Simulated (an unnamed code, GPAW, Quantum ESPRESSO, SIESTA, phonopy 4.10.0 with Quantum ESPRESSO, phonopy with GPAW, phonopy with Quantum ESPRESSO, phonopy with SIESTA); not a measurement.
# WS2 (Tungstenite): frozen phonons in the unit cell

Aim: the zone-centre modes of WS2 (Tungstenite) from the forces on displaced atoms, in more than one program.

Main program and level: Quantum ESPRESSO 7.5; DFT LDA, scalar-relativistic, plane waves, JTH PAW pseudopotentials (first level).

The database entry behind the starting cell differs from later determinations by our own check (an axis about 1.4 % long against later determinations), so it need not match the best structure at ambient conditions.

### Step 1. The starting structure

It takes space group P6_3/mmc (No. 194, hexagonal). Conventional cell: a = 3.180 Å, b = 3.180 Å, c = 12.500 Å, α = 90.00°, β = 90.00°, γ = 120.00°. W has 6 S at 2.41 Å nearest. Nearest to S lie 3 W at 2.41 Å. Farther neighbours and most contacts between anions are not listed.

Coordinates:

```cif
data_structure
_symmetry_space_group_name_H-M 'P6_3/mmc'
_symmetry_Int_Tables_number 194
_cell_length_a 3.1800
_cell_length_b 3.1800
_cell_length_c 12.5000
_cell_angle_alpha 90.000
_cell_angle_beta 90.000
_cell_angle_gamma 120.000
_cell_volume 109.47
loop_
_atom_site_label
_atom_site_type_symbol
_atom_site_symmetry_multiplicity
_atom_site_Wyckoff_symbol
_atom_site_fract_x
_atom_site_fract_y
_atom_site_fract_z
_atom_site_occupancy
W1 W 2 c 0.33333 0.66667 0.25000 1
S1 S 4 f 0.33333 0.66667 0.62500 1
```

### Step 2. A first look

A cheap run with smearing and empty bands tells whether the crystal has a gap, which sets the smearing width and the k meshes later on.

This step: DFT LDA, scalar-relativistic, plane waves, PAW; PAW set soft_1 (unnamed code).

The input, input.yaml:

```yaml
crystal:
  lattice:
    - [3.18, 0.0, 0.0]
    - [-1.59, 2.753960784, 0.0]
    - [0.0, 0.0, 12.5]
  atoms:
    - { symbol: W, position: [0.3333333333, 0.6666666667, 0.25] }
    - { symbol: W, position: [0.6666666667, 0.3333333333, 0.75] }
    - { symbol: S, position: [0.3333333333, 0.6666666667, 0.625] }
    - { symbol: S, position: [0.6666666667, 0.3333333333, 0.125] }
    - { symbol: S, position: [0.3333333333, 0.6666666667, 0.875] }
    - { symbol: S, position: [0.6666666667, 0.3333333333, 0.375] }
kpoints:
  mp_grid: { grid: [6, 6, 2] }
hamiltonian:
  xc: lda
  pseudopotentials: { kind: paw, paw: { folder: soft_1 }, xc_functional: pbe }
scf:
  occupations: { method: gaussian, width: 0.1 }
output:
  forces: true
  stress: true
  eigenvalues: true
```

On the command line:

```bash
dft run input.yaml --threads 4 --pin off --max-ram 9216MiB --backend cpu --events-out ev --progress --plain --runs-dir out
```

Numbers of over 12 decimals in the logs are rounded to 6 here.

What it wrote:

```text
Engine: dft, aarch64-unknown-linux-gnu
Pseudopotentials: kind: paw
Pseudopotential: W, paw, valence charge 14, recommended cutoff 420 eV (normal), soft_1/W.paw
Pseudopotential: S, paw, valence charge 6, recommended cutoff 420 eV (normal), soft_1/S.paw
Functional definition: SPW92
  exchange = slater_x
  correlation = pw_c
Crystal: 6 atoms, lattice volume = 109.470 Å³
Basis set: ecut = 420 eV, 2129 PW (Γ)
Bands: 32, of which v1, the nominal top of the filled ones, is band 26 counted from 1 (25 counted from 0)
Symmetry: 24 space group operations
Space group: P63/mmc (ITA 194), of the structure as read, at distance tolerance 4.8e-5 Å
k-points: 14 of 72
Non-local potential: W, projectors of the file, l = 0: 3, l = 1: 2, l = 2: 2, l = 3: 1
Non-local potential: S, projectors of the file, l = 0: 2, l = 1: 2, l = 2: 1
PAW form: soft (Blöchl's): semilocal exchange-correlation on the pseudo side does not see the compensation charge
[...]
atom   1  W     -0.00000000     0.00000000     0.00000000
  atom   2  W      0.00000000    -0.00000000    -0.00000000
  atom   3  S     -0.00000000     0.00000000     0.34981371
  atom   4  S     -0.00000000    -0.00000000     0.34981371
  atom   5  S     -0.00000000     0.00000000    -0.34981371
  atom   6  S      0.00000000    -0.00000000    -0.34981371
  max |Σ_I F_I| component: 1.85e-17 eV/Å
--- Stress (GPa, compression-positive) ---
       -6.231266       0.000000      -0.000000
        0.000000      -6.231266      -0.000000
       -0.000000      -0.000000      -4.312226
  P = ⅓ Tr σ = -5.5916 GPa (-55.916 kbar)
--- Band table (eV; the first three rows and the last of 14) ---
  k-point 0: bands = [... 22 lower, 8.6805, 9.4215, 9.7934, 10.9400, 13.1679, 13.1679, 13.1757, 13.1757, ... 2 higher]
  k-point 1: bands = [... 22 lower, 8.6592, 8.6592, 10.6342, 10.6342, 13.1651, 13.1651, 13.1651, 13.1651, ... 2 higher]
  k-point 2: bands = [... 22 lower, 8.6451, 9.5129, 9.7333, 10.1260, 12.4627, 12.9256, 12.9845, 13.1234, ... 2 higher]
  k-point 13: bands = [... 22 lower, 7.9425, 7.9425, 10.2569, 10.2569, 12.0702, 12.0702, 13.4999, 13.4999, ... 2 higher]
[key lines of the parts left out:]
SCF converged after 9 iterations
Free energy (F): -23744.967226 eV
Fermi energy:    11.416791 eV
```

Wall time 1 s (4 threads of Arm Neoverse V1, shared host); peak memory 0.38 GiB; 3.4 s of CPU time.

Numbers from this step:

| Item | Value |
| --- | --- |
| pressure | -5.592 GPa |
| gap on the k-mesh | 0.9716 eV |
| volume per atom | 18.24 Å³ |

A gap of 0.97 eV opens on this mesh, so the crystal is taken as an insulator; the start stands at -5.6 GPa.

### Step 3. Relaxing the cell, Quantum ESPRESSO LDA

A level has its own equilibrium cell, which is sought here; levels that aren't relaxed below take the first one's cell. Plane waves with JTH PAW potentials: the basis doesn't move with the atoms and converges with the cutoff.

This step: DFT LDA, scalar-relativistic, plane waves, JTH PAW pseudopotentials (Quantum ESPRESSO 7.5).

The input, relax.py:

```python
import os
import numpy as np
from ase.io import read, write
from ase.calculators.espresso import Espresso, EspressoProfile
from ase.constraints import FixSymmetry
from ase.optimize import BFGS
from ase.filters import FrechetCellFilter

def calculator(label):
    return Espresso(profile=EspressoProfile(command='mpirun -n 4 pw.x -nk 4', pseudo_dir=os.path.abspath('pseudo')), directory=label,
                    pseudopotentials={'W': 'W.upf', 'S': 'S.upf'}, kpts=(9, 9, 2),
                    input_data=dict(ecutwfc=54.0, ecutrho=270.0, occupations='smearing', smearing='gaussian', degauss=0.002, conv_thr=1e-10,
                                    mixing_beta=0.7, electron_maxstep=200, tprnfor=True, tstress=True))

atoms = read('POSCAR')
atoms.set_constraint(FixSymmetry(atoms, symprec=1e-3))
atoms.calc = calculator('relax')
opt = BFGS(FrechetCellFilter(atoms), trajectory='relax.traj')
if not opt.run(fmax=0.002, steps=80):
    raise RuntimeError('relaxation not converged')
print('cell', atoms.cell.cellpar().round(4), 'volume per atom', round(atoms.get_volume() / len(atoms), 4))
```

The input, POSCAR:

```
W  S 
 1.0000000000000000
     3.1800000000000002    0.0000000000000000    0.0000000000000000
    -1.5900000000000001    2.7539607840000002    0.0000000000000000
     0.0000000000000000    0.0000000000000000   12.5000000000000000
 W   S  
   2   4
Direct
  0.3333333332999999  0.6666666666999999  0.2500000000000000
  0.6666666667000001  0.3333333333000000  0.7500000000000000
  0.3333333332999999  0.6666666666999999  0.6250000000000000
  0.6666666667000001  0.3333333333000000  0.1250000000000000
  0.3333333332999999  0.6666666666999999  0.8750000000000000
  0.6666666667000001  0.3333333333000000  0.3750000000000000
```

On the command line:

```bash
python relax.py
```

What it wrote:

```text
[banners, grids, parts of the stress and lines that vanish by symmetry left out]
[clock times left out]
Step          Energy          fmax
BFGS:    0   -23655.855231        0.709387
BFGS:    1   -23655.876985        0.590356
BFGS:    2   -23655.904259        0.254678
BFGS:    3   -23655.909715        0.249411
[...]
BFGS:   12   -23655.938724        0.016686
BFGS:   13   -23655.938769        0.000725
cell [  3.1274   3.1274  12.1554  90.      90.     120.    ] volume per atom 17.1604
```

Relaxation path:

```csv
step,energy less that of the first step (eV),largest force (eV/Å),volume (Å³)
1,0.0000,0.3623,109.47
2,-0.0218,0.1871,108.97
3,-0.0490,0.2424,107.51
4,-0.0545,0.2505,107.17
5,-0.0752,0.0984,105.28
6,-0.0760,0.0331,105.22
7,-0.0762,0.0083,105.22
8,-0.0765,0.0185,105.19
9,-0.0774,0.0628,105.00
10,-0.0792,0.1137,104.49
11,-0.0813,0.1278,103.68
12,-0.0829,0.0798,103.01
13,-0.0835,0.0172,102.90
14,-0.0835,0.0004,102.96
```

```csv
"conventional cell, symmetrised",before,after,change
a (Å),3.180,3.127,-1.7 %
b (Å),3.180,3.127,-1.7 %
c (Å),12.500,12.155,-2.8 %
volume (Å³/atom),18.24,17.16,-5.9 %
```

The atoms that moved most (Å, as changes of fractional coordinates times the final cell):

```csv
atom,dx,dy,dz,length
S4,0.000,0.000,-0.042,0.042
S3,0.000,0.000,-0.042,0.042
S6,0.000,0.000,0.042,0.042
S5,0.000,0.000,0.042,0.042
```

Final coordinates:

```
CELL_PARAMETERS angstrom
3.12745 0.00000 0.00000
-1.56372 2.70845 0.00000
0.00000 0.00000 12.15536
ATOMIC_POSITIONS crystal
W 0.33333 0.66667 0.25000
W 0.66667 0.33333 0.75000
S 0.33333 0.66667 0.62153
S 0.66667 0.33333 0.12153
S 0.33333 0.66667 0.87847
S 0.66667 0.33333 0.37847
```

Numbers from this step:

* volume per atom: 17.16 Å³

The cutoff is raised for this step, since the stress converges more slowly than the forces and a low one would shrink the cell.

### Step 4. Forces on displaced atoms, Quantum ESPRESSO LDA (own cell)

At the zone centre all cells move alike, so single atoms of the unit cell are moved, by 0.01 Å along the few directions that symmetry leaves unlike.

The input, forces.py:

```python
import os
import numpy as np
from ase.io import read, write
from ase.calculators.espresso import Espresso, EspressoProfile
from glob import glob

def calculator(label):
    return Espresso(profile=EspressoProfile(command='mpirun -n 4 pw.x -nk 4', pseudo_dir=os.path.abspath('pseudo')), directory=label,
                    pseudopotentials={'W': 'W.upf', 'S': 'S.upf'}, kpts=(9, 9, 2),
                    input_data=dict(ecutwfc=40.0, ecutrho=200.0, occupations='smearing', smearing='gaussian', degauss=0.002, conv_thr=1e-10,
                                    mixing_beta=0.7, electron_maxstep=200, tprnfor=True, tstress=False))

forces = []
for name in sorted(glob('POSCAR-*')):
    atoms = read(name, format='vasp')
    atoms.calc = calculator(name.replace('POSCAR', 'disp'))
    forces.append(atoms.get_forces())
    print(name, 'energy', round(atoms.get_potential_energy(), 6), 'eV  largest force', round(float(abs(forces[-1]).max()), 5), 'eV/A', flush=True)
np.save('forces.npy', np.array(forces))
```

The input, POSCAR:

```
W  S 
 1.0000000000000000
     3.1274494907318311    0.0000000000000000    0.0000000000000000
    -1.5637247203659155    2.7084507224602268    0.0000000000000000
     0.0000000000000000    0.0000000000000000   12.1553553000000036
 W   S  
   2   4
Direct
  0.3333333333333334  0.6666666666666667  0.2500000000000000
  0.6666666666666666  0.3333333333333334  0.7500000000000000
  0.3333333333333334  0.6666666666666667  0.6215336000000000
  0.6666666666666666  0.3333333333333334  0.1215336000000000
  0.3333333333333334  0.6666666666666667  0.8784664000000001
  0.6666666666666666  0.3333333333333334  0.3784664000000000
```

The input, displace.py:

```python
import phonopy
from phonopy.interface.calculator import read_crystal_structure, write_supercells_with_displacements

cell, info = read_crystal_structure('POSCAR', interface_mode='vasp')
ph = phonopy.Phonopy(cell, supercell_matrix=[1, 1, 1], primitive_matrix='P')
ph.generate_displacements(distance=0.01)
write_supercells_with_displacements('vasp', ph.supercell, ph.supercells_with_displacements)
ph.save('phonopy_disp.yaml')
print(len(ph.supercells_with_displacements), 'displaced supercells of', len(ph.supercell), 'atoms')
```

On the command line:

```bash
python displace.py
python forces.py
```

What it wrote:

```text
POSCAR-001 energy -23655.884637 eV  largest force 0.32691 eV/A
POSCAR-002 energy -23655.885306 eV  largest force 0.19152 eV/A
POSCAR-003 energy -23655.88543 eV  largest force 0.17614 eV/A
```

The largest force components lie between 0.18 and 0.33 eV/Å. The forces are taken at 40 Ry, well under the cutoff of the relaxation, so they carry a larger basis error.

### Step 5. Force constants by phonopy, Quantum ESPRESSO LDA (own cell)

Forces over shifts give the constants, symmetry fills in the rest, and the drift of the forces is removed so that the acoustic modes vanish at Γ.

The input, phonons.py:

```python
import numpy as np
import phonopy

ph = phonopy.load('phonopy_disp.yaml', produce_fc=False, is_nac=False)
f = np.load('forces.npy')
ph.forces = f - f.mean(axis=1, keepdims=True)
ph.produce_force_constants()
ph.symmetrize_force_constants()
ph.run_qpoints([[0, 0, 0]])
print('THz', np.round(ph.qpoints.frequencies[0], 3))
ph.set_irreps([0, 0, 0], degeneracy_tolerance=0.05)
ph.show_irreps()
```

On the command line:

```bash
python phonons.py
```

What it wrote:

```text
THz [-0.     0.     0.     0.833  0.833  1.302  8.933  8.933  9.004  9.004
 10.75  10.75  10.75  10.75  12.568 12.687 13.136 13.24 ]

-------------------------------
  Irreducible representations
-------------------------------
q-point: [0. 0. 0.]
Point group: 6/mmm
Point group at q-point: 6/mmm

Original rotation matrices:

     1         2         3         4         5         6
 --------  --------  --------  --------  --------  --------
  1  0  0  -1  0  0   1 -1  0  -1  1  0   0 -1  0   0  1  0
  0  1  0   0 -1  0   1  0  0  -1  0  0   1 -1  0  -1  1  0
  0  0  1   0  0 -1   0  0  1   0  0 -1   0  0  1   0  0 -1

     7         8         9        10        11        12
 --------  --------  --------  --------  --------  --------
 -1  0  0   1  0  0  -1  1  0   1 -1  0   0  1  0   0 -1  0
  0 -1  0   0  1  0  -1  0  0   1  0  0  -1  1  0   1 -1  0
  0  0  1   0  0 -1   0  0  1   0  0 -1   0  0  1   0  0 -1

    13        14        15        16        17        18
 --------  --------  --------  --------  --------  --------
  0 -1  0   0  1  0  -1  0  0   1  0  0  -1  1  0   1 -1  0
 -1  0  0   1  0  0  -1  1  0   1 -1  0   0  1  0   0 -1  0
  0  0 -1   0  0  1   0  0 -1   0  0  1   0  0 -1   0  0  1

    19        20        21        22        23        24
 --------  --------  --------  --------  --------  --------
  0  1  0   0 -1  0   1  0  0  -1  0  0   1 -1  0  -1  1  0
  1  0  0  -1  0  0   1 -1  0  -1  1  0   0 -1  0   0  1  0
  0  0 -1   0  0  1   0  0 -1   0  0  1   0  0 -1   0  0  1

Transformation matrix:

 1.000 -0.000  0.000
 0.000  1.000  0.000
 0.000  0.000  1.000

Rotation matrices after transformation matrix:

     E         i        C6        S3        C3        S6
 --------  --------  --------  --------  --------  --------
  1  0  0  -1  0  0   1 -1  0  -1  1  0   0 -1  0   0  1  0
  0  1  0   0 -1  0   1  0  0  -1  0  0   1 -1  0  -1  1  0
  0  0  1   0  0 -1   0  0  1   0  0 -1   0  0  1   0  0 -1

    C2        sgh       C3        S6        C6        S3
 --------  --------  --------  --------  --------  --------
 -1  0  0   1  0  0  -1  1  0   1 -1  0   0  1  0   0 -1  0
  0 -1  0   0  1  0  -1  0  0   1  0  0  -1  1  0   1 -1  0
  0  0  1   0  0 -1   0  0  1   0  0 -1   0  0  1   0  0 -1

   C2''       sgv       C2'       sgd      C2''       sgv
 --------  --------  --------  --------  --------  --------
  0 -1  0   0  1  0  -1  0  0   1  0  0  -1  1  0   1 -1  0
 -1  0  0   1  0  0  -1  1  0   1 -1  0   0  1  0   0 -1  0
  0  0 -1   0  0  1   0  0 -1   0  0  1   0  0 -1   0  0  1

    C2'       sgd      C2''       sgv       C2'       sgd
 --------  --------  --------  --------  --------  --------
  0  1  0   0 -1  0   1  0  0  -1  0  0   1 -1  0  -1  1  0
  1  0  0  -1  0  0   1 -1  0  -1  1  0   0 -1  0   0  1  0
  0  0 -1   0  0  1   0  0 -1   0  0  1   0  0 -1   0  0  1

Character table:

  1 (  -0.000): Not found. Try adjusting tolerance value in IRREPS.
    ( 3,   0.0) ( 3, 180.0) ( 2,   0.0) ( 2, 180.0) ( 0,   0.0) ( 0,   0.0)
    ( 1, 180.0) ( 1,   0.0) ( 0,   0.0) ( 0,   0.0) ( 2,   0.0) ( 2, 180.0)
    ( 1, 180.0) ( 1,   0.0) ( 1, 180.0) ( 1,   0.0) ( 1, 180.0) ( 1,   0.0)
    ( 1, 180.0) ( 1,   0.0) ( 1, 180.0) ( 1,   0.0) ( 1, 180.0) ( 1,   0.0)

  4 (   0.833): E2g
    ( 2,   0.0) ( 2,   0.0) ( 1, 180.0) ( 1, 180.0) ( 1, 180.0) ( 1, 180.0)
    ( 2,   0.0) ( 2,   0.0) ( 1, 180.0) ( 1, 180.0) ( 1, 180.0) ( 1, 180.0)
    ( 0,   0.0) ( 0,   0.0) ( 0,   0.0) ( 0,   0.0) ( 0,   0.0) ( 0,   0.0)
    ( 0,   0.0) ( 0,   0.0) ( 0,   0.0) ( 0,   0.0) ( 0,   0.0) ( 0,   0.0)

  6 (   1.302): B1g
    ( 1,   0.0) ( 1,   0.0) ( 1, 180.0) ( 1, 180.0) ( 1,   0.0) ( 1,   0.0)
    ( 1, 180.0) ( 1, 180.0) ( 1,   0.0) ( 1,   0.0) ( 1, 180.0) ( 1, 180.0)
    ( 1, 180.0) ( 1, 180.0) ( 1,   0.0) ( 1,   0.0) ( 1, 180.0) ( 1, 180.0)
    ( 1,   0.0) ( 1,   0.0) ( 1, 180.0) ( 1, 180.0) ( 1,   0.0) ( 1,   0.0)

  7 (   8.933): E2u
    ( 2,   0.0) ( 2, 180.0) ( 1, 180.0) ( 1,   0.0) ( 1, 180.0) ( 1,   0.0)
    ( 2,   0.0) ( 2, 180.0) ( 1, 180.0) ( 1,   0.0) ( 1, 180.0) ( 1,   0.0)
    ( 0,   0.0) ( 0,   0.0) ( 0,   0.0) ( 0,   0.0) ( 0,   0.0) ( 0,   0.0)
    ( 0,   0.0) ( 0,   0.0) ( 0,   0.0) ( 0,   0.0) ( 0,   0.0) ( 0,   0.0)

  9 (   9.004): E1g
[...]
11 (  10.750): Not found. Try adjusting tolerance value in IRREPS.
[...]
15 (  12.568): B2u
[...]
16 (  12.687): A1g
[...]
17 (  13.136): A2u
    ( 1,   0.0) ( 1, 180.0) ( 1,   0.0) ( 1, 180.0) ( 1,   0.0) ( 1, 180.0)
    ( 1,   0.0) ( 1, 180.0) ( 1,   0.0) ( 1, 180.0) ( 1,   0.0) ( 1, 180.0)
    ( 1, 180.0) ( 1,   0.0) ( 1, 180.0) ( 1,   0.0) ( 1, 180.0) ( 1,   0.0)
    ( 1, 180.0) ( 1,   0.0) ( 1, 180.0) ( 1,   0.0) ( 1, 180.0) ( 1,   0.0)

 18 (  13.240): B1g
    ( 1,   0.0) ( 1,   0.0) ( 1, 180.0) ( 1, 180.0) ( 1,   0.0) ( 1,   0.0)
    ( 1, 180.0) ( 1, 180.0) ( 1,   0.0) ( 1,   0.0) ( 1, 180.0) ( 1, 180.0)
    ( 1, 180.0) ( 1, 180.0) ( 1,   0.0) ( 1,   0.0) ( 1, 180.0) ( 1, 180.0)
    ( 1,   0.0) ( 1,   0.0) ( 1, 180.0) ( 1, 180.0) ( 1,   0.0) ( 1,   0.0)
```

Numbers from this step:

* highest optical zone-centre mode (no LO-TO term): 441.6 cm⁻¹
* lowest optical zone-centre mode: 27.79 cm⁻¹

No LO-TO term; unit eigenvectors of the mass-weighted matrix. The modes at Γ (shares of kinetic energy by element, %):

```csv
mode,frequency (cm⁻¹),W %,S %
1,0.0,74,26
2,0.0,74,26
3,0.0,74,26
4,27.8,74,26
5,27.8,74,26
6,43.4,75,25
7,298.0,0,100
8,298.0,0,100
9,300.4,0,100
10,300.4,0,100
11,358.6,26,74
12,358.6,26,74
13,358.6,26,74
14,358.6,26,74
15,419.2,0,100
16,423.2,0,100
17,438.2,26,74
18,441.6,25,75
```

Displacements in mode 4 (27.8 cm⁻¹), the largest set to 1:
```
W1  -0.27 -1.00  0.00
W2   0.27  1.00  0.00
S3   0.27  0.99  0.00
S4  -0.27 -0.99  0.00
S5   0.27  0.99  0.00
S6  -0.27 -0.99  0.00
```

Displacements in mode 17 (438.2 cm⁻¹), the largest set to 1:
```
W1   0.00  0.00 -0.35
W2   0.00  0.00 -0.35
S3   0.00  0.00  1.00
S4   0.00  0.00  1.00
S5   0.00  0.00  1.00
S6   0.00  0.00  1.00
```

The lowest optical mode at Γ lies at 28 cm⁻¹.

### Step 6. Atoms to rest in the given cell, SIESTA LDA SZP

The cell is kept, and the atoms are brought to rest at this level, so that the force constants belong to its own geometry. Strictly confined atomic orbitals (SZP) keep the basis small; forces then carry an error of the basis and a ripple from the real-space grid.

This step: DFT LDA, numerical atomic orbitals (SZP), PseudoDojo norm-conserving pseudopotentials converted to PSML (SIESTA 5.4.2).

The input, relax.py:

```python
import os
import numpy as np
from ase.io import read, write
from ase.units import Rydberg
from ase.calculators.siesta import Siesta
from ase.calculators.siesta.parameters import Species
from ase.constraints import FixSymmetry
from ase.optimize import BFGS

def calculator(label):
    return Siesta(label='siesta', directory=label, command='mpirun -n 4 siesta < PREFIX.fdf > PREFIX.out', xc='PW92', basis_set='SZP',
                  energy_shift=0.01 * Rydberg, mesh_cutoff=800 * Rydberg, spin='non-polarized', pseudo_path=os.path.abspath('pseudo'), symlink_pseudos=True,
                  species=[Species(symbol=e, basis_set='SZP', pseudopotential=e + '.psml') for e in ['W', 'S']],
                  fdf_arguments={'kgrid.MonkhorstPack': ['9 0 0 0.0', '0 9 0 0.0', '0 0 2 0.0'], 'SCF.DM.Tolerance': 1e-6, 'MaxSCFIterations': 200, 'SCF.MustConverge': True,
                                 'ElectronicTemperature': '0.01 eV', 'SCF.Mixer.Weight': 0.2, 'SCF.Mixer.History': 8, 'Diag.ParallelOverK': True,
                                 'Grid.CellSampling': ['0.5 0.5 0.0', '0.5 0.0 0.5', '0.0 0.5 0.5']})

atoms = read('POSCAR')
atoms.set_constraint(FixSymmetry(atoms, symprec=1e-3))
atoms.calc = calculator('relax')
opt = BFGS(atoms, trajectory='relax.traj')
if not opt.run(fmax=0.002, steps=80):
    raise RuntimeError('relaxation not converged')
print('cell', atoms.cell.cellpar().round(4), 'volume per atom', round(atoms.get_volume() / len(atoms), 4))
```

POSCAR is that of step 4.

On the command line:

```bash
python relax.py
```

What it wrote:

```text
[clock times left out]
Step          Energy          fmax
BFGS:    0    -5337.028400        0.734379
BFGS:    1    -5337.054408        0.505781
BFGS:    2    -5337.078235        0.012126
BFGS:    3    -5337.078250        0.000495
cell [  3.1274   3.1274  12.1554  90.      90.     120.    ] volume per atom 17.1604
```

The steps of the relaxation:

```csv
step,energy less that of the first step (eV),largest force (eV/Å)
1,0.0000,0.7344
2,-0.0260,0.5058
3,-0.0498,0.0121
4,-0.0498,0.0005
```

The atoms that moved most (Å):

```csv
atom,dx,dy,dz,length
S3,0.000,0.000,-0.034,0.034
S5,0.000,0.000,0.034,0.034
S6,0.000,0.000,0.034,0.034
S4,0.000,0.000,-0.034,0.034
```

Final coordinates:

```cif
data_structure
_symmetry_space_group_name_H-M 'P 1'
_symmetry_Int_Tables_number 1
_cell_length_a 3.1274
_cell_length_b 3.1274
_cell_length_c 12.1554
_cell_angle_alpha 90.000
_cell_angle_beta 90.000
_cell_angle_gamma 120.000
_cell_volume 102.96
loop_
_atom_site_label
_atom_site_type_symbol
_atom_site_fract_x
_atom_site_fract_y
_atom_site_fract_z
_atom_site_occupancy
W1 W 0.33333 0.66667 0.25000 1
W2 W 0.66667 0.33333 0.75000 1
S3 S 0.33333 0.66667 0.61871 1
S4 S 0.66667 0.33333 0.11871 1
S5 S 0.33333 0.66667 0.88129 1
S6 S 0.66667 0.33333 0.38129 1
```

The free energy falls by 8.3 meV an atom, and the optimiser's largest gradient ends at 4.9e-4 eV/Å.

[end of part 1 of 3]

[Host names and launcher messages were left out of these logs when they were recorded.]

[Logs are printed without paths, hosts, clocks, repeated set-up lines and the standing remarks that a program may print on its own settings, such as how far it seeks lower states.]

[Hosts, paths, dates, database ids (printed as entryN), source tags and the programs' standing remarks are cut or masked in the printed files.]
